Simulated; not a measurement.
# H_i (bond centre, by C) in SiC (P6_3mc), charge −1, part 2 of 2

How does the lattice of SiC (P6_3mc) respond to H_i (bond centre, by C) at charge −1, and which states lie at the filling edge? The model is a cell of 108 host atoms with 1 H put in.

Plane-wave PAW DFT, r2SCAN; relaxation and single points of a defect supercell at fixed charge in a uniform background.

So far: The starting structure; Relaxation, r2SCAN.

## (2) Relaxation, r2SCAN (continued)

Level of this step: plane-wave PAW DFT, r2SCAN; relaxation of all atoms of a defect supercell at fixed charge in a uniform background; PAW set soft_1.

Relaxation path:

| step | energy less that of the first step (eV) | largest force component (eV/Å) |
| --- | --- | --- |
| 1 | 0.0000 | 27.9416 |
| 2 | -6.7131 | 13.5494 |
| 3 | -9.0845 | 9.2167 |
| 4 | -10.1428 | 4.2746 |
| 5 | -10.8246 | 1.9393 |
| 6 | -10.9454 | 3.2073 |
| 7 | -11.0854 | 0.9501 |
| 8 | -11.1468 | 0.4322 |
| 9 | -11.1506 | 0.1072 |
| 10 | -11.1547 | 0.0285 |
| 11 | -11.1548 | 0.0081 |

The atoms that moved most (Å, from the sites as typed, ahead of the random displacement, the mean shift of all atoms taken out):

| atom | dx | dy | dz | length |
| --- | --- | --- | --- | --- |
| Si89 | 0.529 | -0.306 | -0.223 | 0.651 |
| C59 | -0.210 | 0.119 | 0.099 | 0.261 |
| H109 | -0.078 | 0.022 | 0.161 | 0.180 |
| Si51 | -0.054 | 0.033 | 0.065 | 0.091 |
| C92 | 0.015 | -0.013 | -0.060 | 0.063 |
| Si53 | -0.061 | 0.004 | 0.004 | 0.061 |
| C57 | -0.039 | 0.025 | 0.039 | 0.060 |
| C47 | -0.009 | -0.053 | 0.027 | 0.060 |

The largest force component ends at 0.0081 eV/Å, within the tolerance of 0.02 eV/Å. The energy fell by 11.15 eV, counted from the randomly displaced start.

Neighbours of H109 at the end:

| atom | distance (Å) |
| --- | --- |
| C59 | 1.082 |
| Si89 | 1.727 |
| Si51 | 2.281 |
| Si53 | 2.385 |
| Si101 | 2.407 |
| C47 | 2.452 |
| C95 | 2.474 |
| C92 | 2.624 |

Among the bonds that opened: Si89–C59 1.89 to 2.80 Å.

## (3) Levels and charges at this geometry

Defect states can disperse in a cell of this size, so the energy is taken again at a 2×2×2 shifted mesh, on the relaxed structure. This run also reports how far each state near the gap is spread, and the spin density at the nuclei.

The sampling is now a 2×2×2 shifted mesh.

qm1_M2.point/input.yaml reads:

```yaml
crystal:
  checkpoint: "../qm1_M2.relax.run"
  host: checkpoint
total_charge: -1
basis:
  ecutwfc: 500
  xc_grid: 2
hamiltonian:
  xc: r2scan
  pseudopotentials: { kind: paw, paw: { folder: soft_1 } }
kpoints:
  mp_grid: { grid: [2, 2, 2], shift: [0.5, 0.5, 0.5] }
magnetization:
  spin_polarized: true
  initial_magnetization: 2
  spin_locking: { lock_magnetization: hard }
scf:
  occupations: { method: fermi_dirac, width: 0.01 }
  max_iter: 80
output:
  forces: true
  eigenvalues: true
  charged_corrections:
    epsilon: [7.09, 7.09, 7.35]
    static_epsilon: [10.43, 10.43, 10.95]
    defect_position: [0.611111, 0.388889, 0.520626]
  eigenstates: { localisation: true }
  populations: true
  efg: {}
  band_densities: [{ bands: [v1, v1] }, { bands: [c1, c1] }]
  write_density: true
  write_potential: true
  volumetric_format: npy
checkpoint:
  read: "../qm1_M2.relax.run"
  write: "../qm1_M2.point.run"
  compress: false
  write_wavefunctions: false
  write_every: 100000
```

Command:

```bash
$ dft run input.yaml --threads 8 --pin off --max-ram 15073MiB --backend cpu --events-out ev --progress --plain --runs-dir out
```

Numbers of over 12 decimals in the logs are rounded to 6 here.

The log of the run:

```text
[...]
crystal.checkpoint: the structure is that of <dir>, a `relax` run, at its step 11: its result, under r2scan at a charge of -1 e; 109 atoms read, 0 with a starting moment; crystal.structure_sha256 for this input is
[...]
Crystal: 109 atoms, lattice volume = 1116.095 Å³
Basis set: ecut = 500 eV, 28399 PW (Γ), exchange–correlation on 144×144×240 points (8 copies of the dense FFT grid, shifted against one another)
Bands: 327, of which v1, the nominal top of the filled ones, is band 217 counted from 1 (216 counted from 0)
Symmetry: 1 space group operations
[...]
k-points: 4 of 8 (time reversal used)
[...]
Stability of the state it starts from, as read at its close in the collinear treatment: not read, because the mixer in use, unlike msr1, does not test its closes by its own steps (another_mixer); its run was given moments
Starting moments: Σ|m| = 2 μB on 109 of 109 sites; this step starts from the density that it was given
[...]
SCF iter  11: F=-48132.496159 eV  HF=-48132.496159 eV  |F-HF|=2.60e-9  |Δ(HF+E_count)|=   3.69e-9  Δρ=6.91e-7 (↑6.91e-7 ↓6.58e-7)  dr2=1.52e-8  dr2_τ=5.88e-11  dr2_m=3.60e-10  M=2.000 μB ∫|m|=2.119 μB  ethr=9.80e-12  ⟨swp⟩=7.8  Hψ=12701  notcnv=0
SCF 1 converged in 11 iterations: F = -48132.496159 eV  dr2 = 1.52e-8
[...]
this state was not tested for a lower state beside it, because the mixer in use, unlike msr1, does not test its closes by its own steps (another_mixer; see scf.mixing.algorithm and scf.lower_state_search)
SCF converged after 11 iterations
Magnetization: 2.0000 μB (218.0000 up, 216.0000 down)
Absolute magnetization: 2.1240 μB (∫|ρ↑−ρ↓|, with the PAW one-centre terms)
[...]
Per-site moments (μB) at R_I (Å): [(0.00150722, 0.775433), (0.00257869, 0.776554), (0.00244585, 0.776915), [... 106 left out ...]
Free energy (F): -48132.496159 eV
[...]
Internal energy: -48132.493550 eV  (E = F + TS)
E sigma→0 (E₀):  -48132.494855 eV
Entropy (-TS):   -0.002609 eV (-0.024 meV/atom)
Fermi energy:    12.048901 (↑ 12.209519, ↓ 10.632335) eV
[...]
--- Forces (eV/Å), atoms counted from 1 ---
  atom   1  Si     0.02300394    -0.02329082     0.05872555
  atom   2  Si    -0.03189720     0.01131849     0.00578304
  [... 44 atoms left out ...]
  atom  47  C      0.05043150     0.05303048    -0.05465426
  [... 2 atoms left out ...]
  atom  50  Si    -0.04511460     0.03287299     0.00562563
  atom  51  Si     0.02826475    -0.02898846     0.00459094
  [... 1 atom left out ...]
  atom  53  Si     0.04198164    -0.00245672     0.02378869
  [... 5 atoms left out ...]
  atom  59  C     -0.07482438     0.02259911    -0.00693170
  [... 29 atoms left out ...]
  atom  89  Si     0.08002462    -0.06266237     0.04182406
  [... 2 atoms left out ...]
  atom  92  C      0.10582153    -0.04032591     0.00205447
  [... 2 atoms left out ...]
  atom  95  C      0.00286235    -0.05408351    -0.06891898
  [... 5 atoms left out ...]
  atom 101  Si     0.02604453    -0.03418489     0.01693582
  [... 7 atoms left out ...]
  atom 109  H      0.00731212     0.00266032     0.00043678
  max |Σ_I F_I| component: 7.28e-2 eV/Å
--- PAW observables at the nuclei: V_zz in 10²¹ V/m², potentials from the cell's mean, atoms counted from 1 ---
  [... 92 lines on atoms farther from the defect left out ...]
  atom  47  C  V_zz =    +0.687563   η = 0.1425   by run symmetry: allowed
            electrostatic potential = -418.448929 V   contact ρ = 865.735270 e/Å³   contact ρ_s (e/Å³): all electrons +0.258392, valence +0.260410
  [... 4 lines on atoms farther from the defect left out ...]
  atom  50  Si V_zz =    +0.387175   η = 0.2053   by run symmetry: allowed
[...]
atom  51  Si V_zz =    -0.655970   η = 0.4832   by run symmetry: allowed
[...]
atom  53  Si V_zz =    -0.616344   η = 0.6273   by run symmetry: allowed
[...]
atom  59  C  V_zz =    +1.877960   η = 0.0782   by run symmetry: allowed
[...]
atom  89  Si V_zz =    +3.678844   η = 0.1278   by run symmetry: allowed
[...]
atom  92  C  V_zz =    +0.426798   η = 0.6560   by run symmetry: allowed
[...]
atom  95  C  V_zz =    +0.702084   η = 0.1496   by run symmetry: allowed
[...]
atom 101  Si V_zz =    -0.589338   η = 0.6566   by run symmetry: allowed
[...]
atom 109  H  V_zz =    +3.823755   η = 0.0215   by run symmetry: allowed
[...]
F Makov-Payne    = n/a  (the rows are of the electrons' constant alone; dft place-levels tells what screens the charge)
[...]
--- Band table (eV; the first three rows and the last of 8) ---
[...]
[... further k-points left out ...]
--- Löwdin populations: 109 sites ---
  site symbol       q [e]    m [muB]
     0     Si      2.9399     0.0058
     1     Si      2.9431     0.0124
  [... 44 atoms left out ...]
    46      C      4.9778     0.0277
  [... 2 atoms left out ...]
    49     Si      2.9442     0.0304
    50     Si      2.9376     0.0141
  [... 1 atom left out ...]
    52     Si      2.9378     0.0096
  [... 5 atoms left out ...]
    58      C      4.8802     0.0404
  [... 29 atoms left out ...]
    88     Si      3.1322     0.4526
  [... 2 atoms left out ...]
    91      C      4.9755    -0.0025
  [... 2 atoms left out ...]
    94      C      4.9786     0.0283
  [... 5 atoms left out ...]
   100     Si      2.9386     0.0094
  [... 7 atoms left out ...]
   108      H      0.8685    -0.0031
  spilling = 0.010665 (of n_electrons = 434.000000)
--- Band densities, each state counted as filled ---
  window                                       electrons  max residual (eV)  cut levels
  bands: [v1, v1]                    1.000000 + 1.000000             2.4e-4           0
  bands: [c1, c1]                    1.000000 + 1.000000             2.1e-4           0
```

Elapsed: 4.9 min, on 8 threads of Arm Neoverse V1, shared host; peak memory 11 GiB.

The column dr2 measures how far the density is from self-consistency, as an energy; F and HF (Harris–Foulkes) agree once it is small.

Under r2SCAN at a 2×2×2 shifted mesh the largest force component on this structure is 0.14 eV/Å, so it isn't at rest in these settings.

From eigenstates.tsv, first k-point; energies on the run's zero. The participation number counts the atoms that a state is spread over, of 109; bands count from 0.

| spin | band | energy (eV) | occupation | participation | largest share on | share |
| --- | --- | --- | --- | --- | --- | --- |
| down | 210 | 8.648 | 1.00 | 76.2 | C70 | 0.02 |
| down | 211 | 8.766 | 1.00 | 73.8 | C20 | 0.03 |
| down | 212 | 8.898 | 1.00 | 77.0 | C43 | 0.02 |
| down | 213 | 8.917 | 1.00 | 72.9 | C82 | 0.03 |
| down | 214 | 8.998 | 1.00 | 82.2 | C108 | 0.02 |
| down | 215 | 9.120 | 1.00 | 80.7 | C34 | 0.02 |
| down | 216 | 12.044 | 0.00 | 37.2 | Si89 | 0.12 |
| down | 217 | 12.263 | 0.00 | 101.5 | Si52 | 0.02 |
| down | 218 | 12.471 | 0.00 | 74.9 | Si89 | 0.03 |
| down | 219 | 12.570 | 0.00 | 97.9 | Si63 | 0.02 |
| down | 220 | 12.738 | 0.00 | 95.4 | Si89 | 0.03 |
| up | 212 | 8.883 | 1.00 | 76.9 | C43 | 0.02 |
| up | 213 | 8.902 | 1.00 | 73.0 | C82 | 0.03 |
| up | 214 | 8.981 | 1.00 | 81.6 | C108 | 0.02 |
| up | 215 | 9.106 | 1.00 | 80.2 | C34 | 0.02 |
| up | 216 | 11.108 | 1.00 | 11.9 | Si89 | 0.25 |
| up | 217 | 12.184 | 0.93 | 99.3 | Si52 | 0.02 |
| up | 218 | 12.348 | 0.00 | 79.1 | Si28 | 0.02 |
| up | 219 | 12.495 | 0.00 | 96.1 | Si63 | 0.02 |
| up | 220 | 12.639 | 0.00 | 88.5 | Si3 | 0.02 |
| up | 221 | 12.909 | 0.00 | 101.0 | Si89 | 0.02 |
| up | 222 | 13.278 | 0.00 | 95.0 | Si27 | 0.02 |

Valence electrons by atom (Löwdin), nearest atoms first, with the excess over far atoms of the same element, which can also hold differences between inequivalent host sites (the log counts sites from 0):

| atom | distance from the centre (Å) | electrons | excess |
| --- | --- | --- | --- |
| H109 | 0.18 | 0.868 | - |
| C59 | 1.21 | 4.880 | -0.103 |
| Si89 | 1.59 | 3.132 | 0.179 |
| C95 | 2.42 | 4.979 | -0.005 |
| C47 | 2.42 | 4.978 | -0.006 |
| Si101 | 2.43 | 2.939 | -0.014 |
| Si53 | 2.43 | 2.938 | -0.015 |
| C92 | 2.44 | 4.975 | -0.008 |

The largest moments in the atoms' spheres: Si89 0.07, C95 0.02, C47 0.02, C23 0.02, C71 0.02, C83 0.02 μB.

Contact couplings A = (2/3) μ0 ge μB gN μN ρs / (2S h), for each element's most abundant magnetic isotope:

| atom | isotope | distance from the centre (Å) | contact spin density (e/Å³) | A (MHz) |
| --- | --- | --- | --- | --- |
| Si89 | 29Si | 1.59 | 1.63 | -107.2 |
| Si50 | 29Si | 2.96 | 0.417 | -27.5 |
| C59 | 13C | 1.21 | 0.270 | 22.5 |
| C95 | 13C | 2.42 | 0.260 | 21.7 |
| C47 | 13C | 2.42 | 0.258 | 21.5 |
| C23 | 13C | 3.92 | 0.239 | 19.9 |
| C71 | 13C | 3.91 | 0.236 | 19.7 |
| C83 | 13C | 4.47 | 0.197 | 16.4 |
| Si14 | 29Si | 4.81 | 0.240 | -15.8 |
| Si62 | 29Si | 4.80 | 0.237 | -15.6 |

Spin density in the ab plane at fractional z = 0.521, through the centre, with atoms of Si and C and H within 0.45 Å of it.

Ten even steps from '0' (-0.006 e/Å³) to '9' (0.062 e/Å³), each cell a mean:
```
00011100111011221111100111
00111100010011100001101110
11111100111000111101111110
11111111111001242111111111
11111111110012331111111111
00001111000011111011001111
00011110000000100000011110
11111100000111110000111101
11111100011111110011111111
10011000011111100011110111
00000100111111101110000010
11101110111111122100100001
21112311111111342011111233
31014310111012530123212454
21123210010012201354201222
10111100000111014652000001
11011110001100135521442101
11111110011101234226974101
11111100111001121049952012
10111101111000110047520121
00111111111000120023102421
11111111111101451000023210
11011110011101441000121001
10011100111001332111210011
```
Columns run along a (9.2 Å), rows up along b (9.2 Å). Atoms in or near the plane, at fractional coordinates: Si at (0.00, 0.00), C at (0.22, 0.11), Si at (0.00, 0.33), C at (0.22, 0.45), Si at (0.00, 0.67), C at (0.22, 0.78), Si at (0.33, 0.00), C at (0.55, 0.10), Si at (0.33, 0.33), C at (0.54, 0.46), Si at (0.33, 0.67), C at (0.55, 0.78), Si at (0.67, 0.00), C at (0.89, 0.11) and more.

Valence density in the ab plane at fractional z = 0.521, through the centre, with atoms of Si and C and H within 0.45 Å of it. It is the smooth field of the valence electrons, not physical close to the nuclei.

Ten even steps from '_' (0.1 e/Å³) to '@' (1.6 e/Å³), each cell a mean:
```
....................................................
::..______..::--::::..______..::--::..________..::--
::________::==++--..______..::++++--..______..--++==
::______::++####==..____..--**%%**--..____..--####++
::....::++%%@@##==......--**@@@@**--......==##@@@@++
::..::++%%@@@@##==::..--**@@@@@@++--..::==##@@@@%%==
....--++####**==::..::==**####**==....--++**####++--
__..----------::..__::----------..__..::----------..
..............................::....................
::..______..::--::....______..----::..________..::--
::..______::==++--..______..==**==::________..--++==
::______::++####--..____..==####==..______..--**%%++
::....::++%%@@##==....::==%%@@##==..____..--##@@@@++
::..::++%%@@@@**--::::==##%%%%%%**::....::**@@@@%%++
....--++####**==::..::==++++**%%**::..::==**####++--
__..----------::__..::--::::::--::....::--====----..
........................______..........::::........
::..______..::--::..__________..::::............::--
::________::==++--..________..--==--::..____..--++==
::______::++####==..______::==##**--::..__..--**##++
::....::++%%@@%%==......::**@@@@**--......--##@@@@++
::..::==%%@@@@##==::..--**@@@@@@++--..::--**@@@@%%++
....--++####**++::..::==**%%%%**==::..::++**####++--
__..----------::..__::----====--::__..::----------..
```
Columns run along a (9.2 Å), rows up along b (9.2 Å). Atoms in or near the plane, at fractional coordinates: Si at (0.00, 0.00), C at (0.22, 0.11), Si at (0.00, 0.33), C at (0.22, 0.45), Si at (0.00, 0.67), C at (0.22, 0.78), Si at (0.33, 0.00), C at (0.55, 0.10), Si at (0.33, 0.33), C at (0.54, 0.46), Si at (0.33, 0.67), C at (0.55, 0.78), Si at (0.67, 0.00), C at (0.89, 0.11) and more.

Electrostatic potential energy in the ab plane at fractional z = 0.521, through the centre, with atoms of Si and C and H within 0.45 Å of it. With pseudopotentials it is smooth inside the atoms' cores, unlike the true potential.

Ten even steps from '_' (-32 eV) to '@' (12 eV), each cell a mean:
```
..--##@@@@%%++..::..++%%@@@@%%--..::::**@@@@@@**::::
==##@@@@@@%%++----++%%@@@@@@%%==::--**@@@@@@@@##--::
%%@@@@@@@@@@####%%@@@@@@@@@@%%####%%@@@@@@@@@@%%####
@@@@@@@@@@##==++%%@@@@@@@@@@**==**@@@@@@@@@@%%++++##
@@%%%%@@##..__--%%@@%%%%%%++____++%%%%%%%%%%--__..##
**++**##==__..++##++++####::__::##**==++##++____==##
....==##++==**++::..::**##====**==::..::##**==++**--
--..++%%%%%%**::::::::##%%%%%%++::--::--%%%%%%##==::
::--##@@@@%%++..::::++%%@@@@%%--..::::##@@@@@@**::..
==##@@@@@@%%++----++%%@@@@@@%%++--==##@@@@@@@@##----
%%@@@@@@@@%%######@@@@@@@@@@%%####%%@@@@@@@@@@%%####
@@@@@@@@@@##==++%%@@@@@@@@##====%%@@@@@@@@@@%%++==##
@@%%%%@@##..__==%%%%%%%%##--__--%%@@@@@@@@%%==__..**
**++**##--__..**##++++##**::::++++%%@@@@%%**..__--##
::..==##++==**++::..::**####**--==####**##**==++**==
--..++%%%%%%**::--::::##@@@@%%**##++--::++##%%##==::
::--##@@@@%%==..::::++%%@@@@@@%%**::..::++%%%%**::::
==##@@@@@@%%++----**%%@@@@@@@@%%++::::==##@@%%##--::
%%@@@@@@@@%%####%%@@@@@@@@@@@@%%**++**%%@@@@@@%%####
@@@@@@@@@@##==++%%@@@@@@@@@@##++**%%%%@@@@@@%%**++##
@@%%%%@@##..__--%%@@%%@@@@**....**%%%%%%@@%%==__..##
**++**##==__..++##++++####::__::##**++++##**..__--##
....==##++==****::....****----**++::..::##**--++**--
--..++%%%%%%##::::::::##%%%%%%**..--::--##%%%%%%==::
```
Columns run along a (9.2 Å; values clipped at the 3rd and 97th percentile), rows up along b (9.2 Å). Atoms in or near the plane, at fractional coordinates: Si at (0.00, 0.00), C at (0.22, 0.11), Si at (0.00, 0.33), C at (0.22, 0.45), Si at (0.00, 0.67), C at (0.22, 0.78), Si at (0.33, 0.00), C at (0.55, 0.10), Si at (0.33, 0.33), C at (0.54, 0.46), Si at (0.33, 0.67), C at (0.55, 0.78), Si at (0.67, 0.00), C at (0.89, 0.11) and more.

From the caveats of place-levels on the r2SCAN run of this state at a 2×2×2 shifted mesh, each cut to its opening words:

- charge −1 (2 μB): it parts from the run at its places by a charge that spreads by about 3.9 Å along one vector (1.4 Å or more is wide), by its potential at epsilon [7.09, 7.09, [...]
- charge −1 (2 μB): its alignment with the host at atomic sites is doubtful: the mean over the far sites moves by -0.1033 eV from their farther parts to their nearer, more than [...]
- charge −1 (2 μB): its moments are held at its close (magnetization.spin_locking), by a field of 0.150 eV a Bohr magneton, and its energy and levels are of the state that this [...]
- charge −1 (2 μB): flagged: stability check not made

## (4) Outcome

- charge: −1
- total moment: 2.00 μB, locked in the input
- energy over the lowest state of this charge, uncorrected: 0.36 eV
- energy gained in the first finished relaxation of this state as set up: 11.15 eV, from the start as set up
- largest displacement from the places given at the start: 0.65 Å
- neighbours of H109: C 1.08, Si 1.73, Si 2.28, Si 2.39, Si 2.41, C 2.45, C 2.47 Å
- states at the filling edge: filled in part

**Reading.** At charge −1 the cell relaxes by 11.15 eV from its start (a figure that depends in part on that start) in its first finished relaxation; after the last one (r2SCAN) atoms stand up to 0.65 Å from the places given at the start. place-levels (r2SCAN) holds charge −1 at 0 μB (lowest) and 2 μB (0.31 eV over the lowest), and puts (0/−1) at 2.47 eV above the valence top, with a gap of 2.37 eV. Another run of this charge, with another spin or start, lies 0.36 eV lower under r2SCAN at a 2×2×2 shifted mesh, so this is not the ground state. The energy fell by 11.155 eV from the randomly displaced start; against the sites as typed, Si89 ends farthest off, by 0.65 Å, once the mean shift is taken out. Under r2SCAN at a 2×2×2 shifted mesh, some levels at the filling edge are filled in part, under a smearing of 0.01 eV. Under r2SCAN the spin or a carrier reads as spread out; as far as it is, those hyperfine couplings shrink as the cell grows and aren't those of a centre alone. What this leaves open: r2SCAN makes the gap too small and tends to spread out bound carriers; force components of up to 0.14 eV/Å remain in a run at the final settings.

[Logs are printed without paths, hosts, clocks, repeated set-up lines and the standing remarks that a program may print on its own settings, such as how far it seeks lower states.]

[Hosts, paths, dates, database ids (printed as entryN), source tags and the programs' standing remarks are cut or masked in the printed files.]

[A defect's name tells the site on which it was built; relaxed atoms can leave that site.]

[For some hosts the program warned that the k-mesh of the response run may be too coarse for force constants and the static dielectric constant; such warnings are not shown here.]
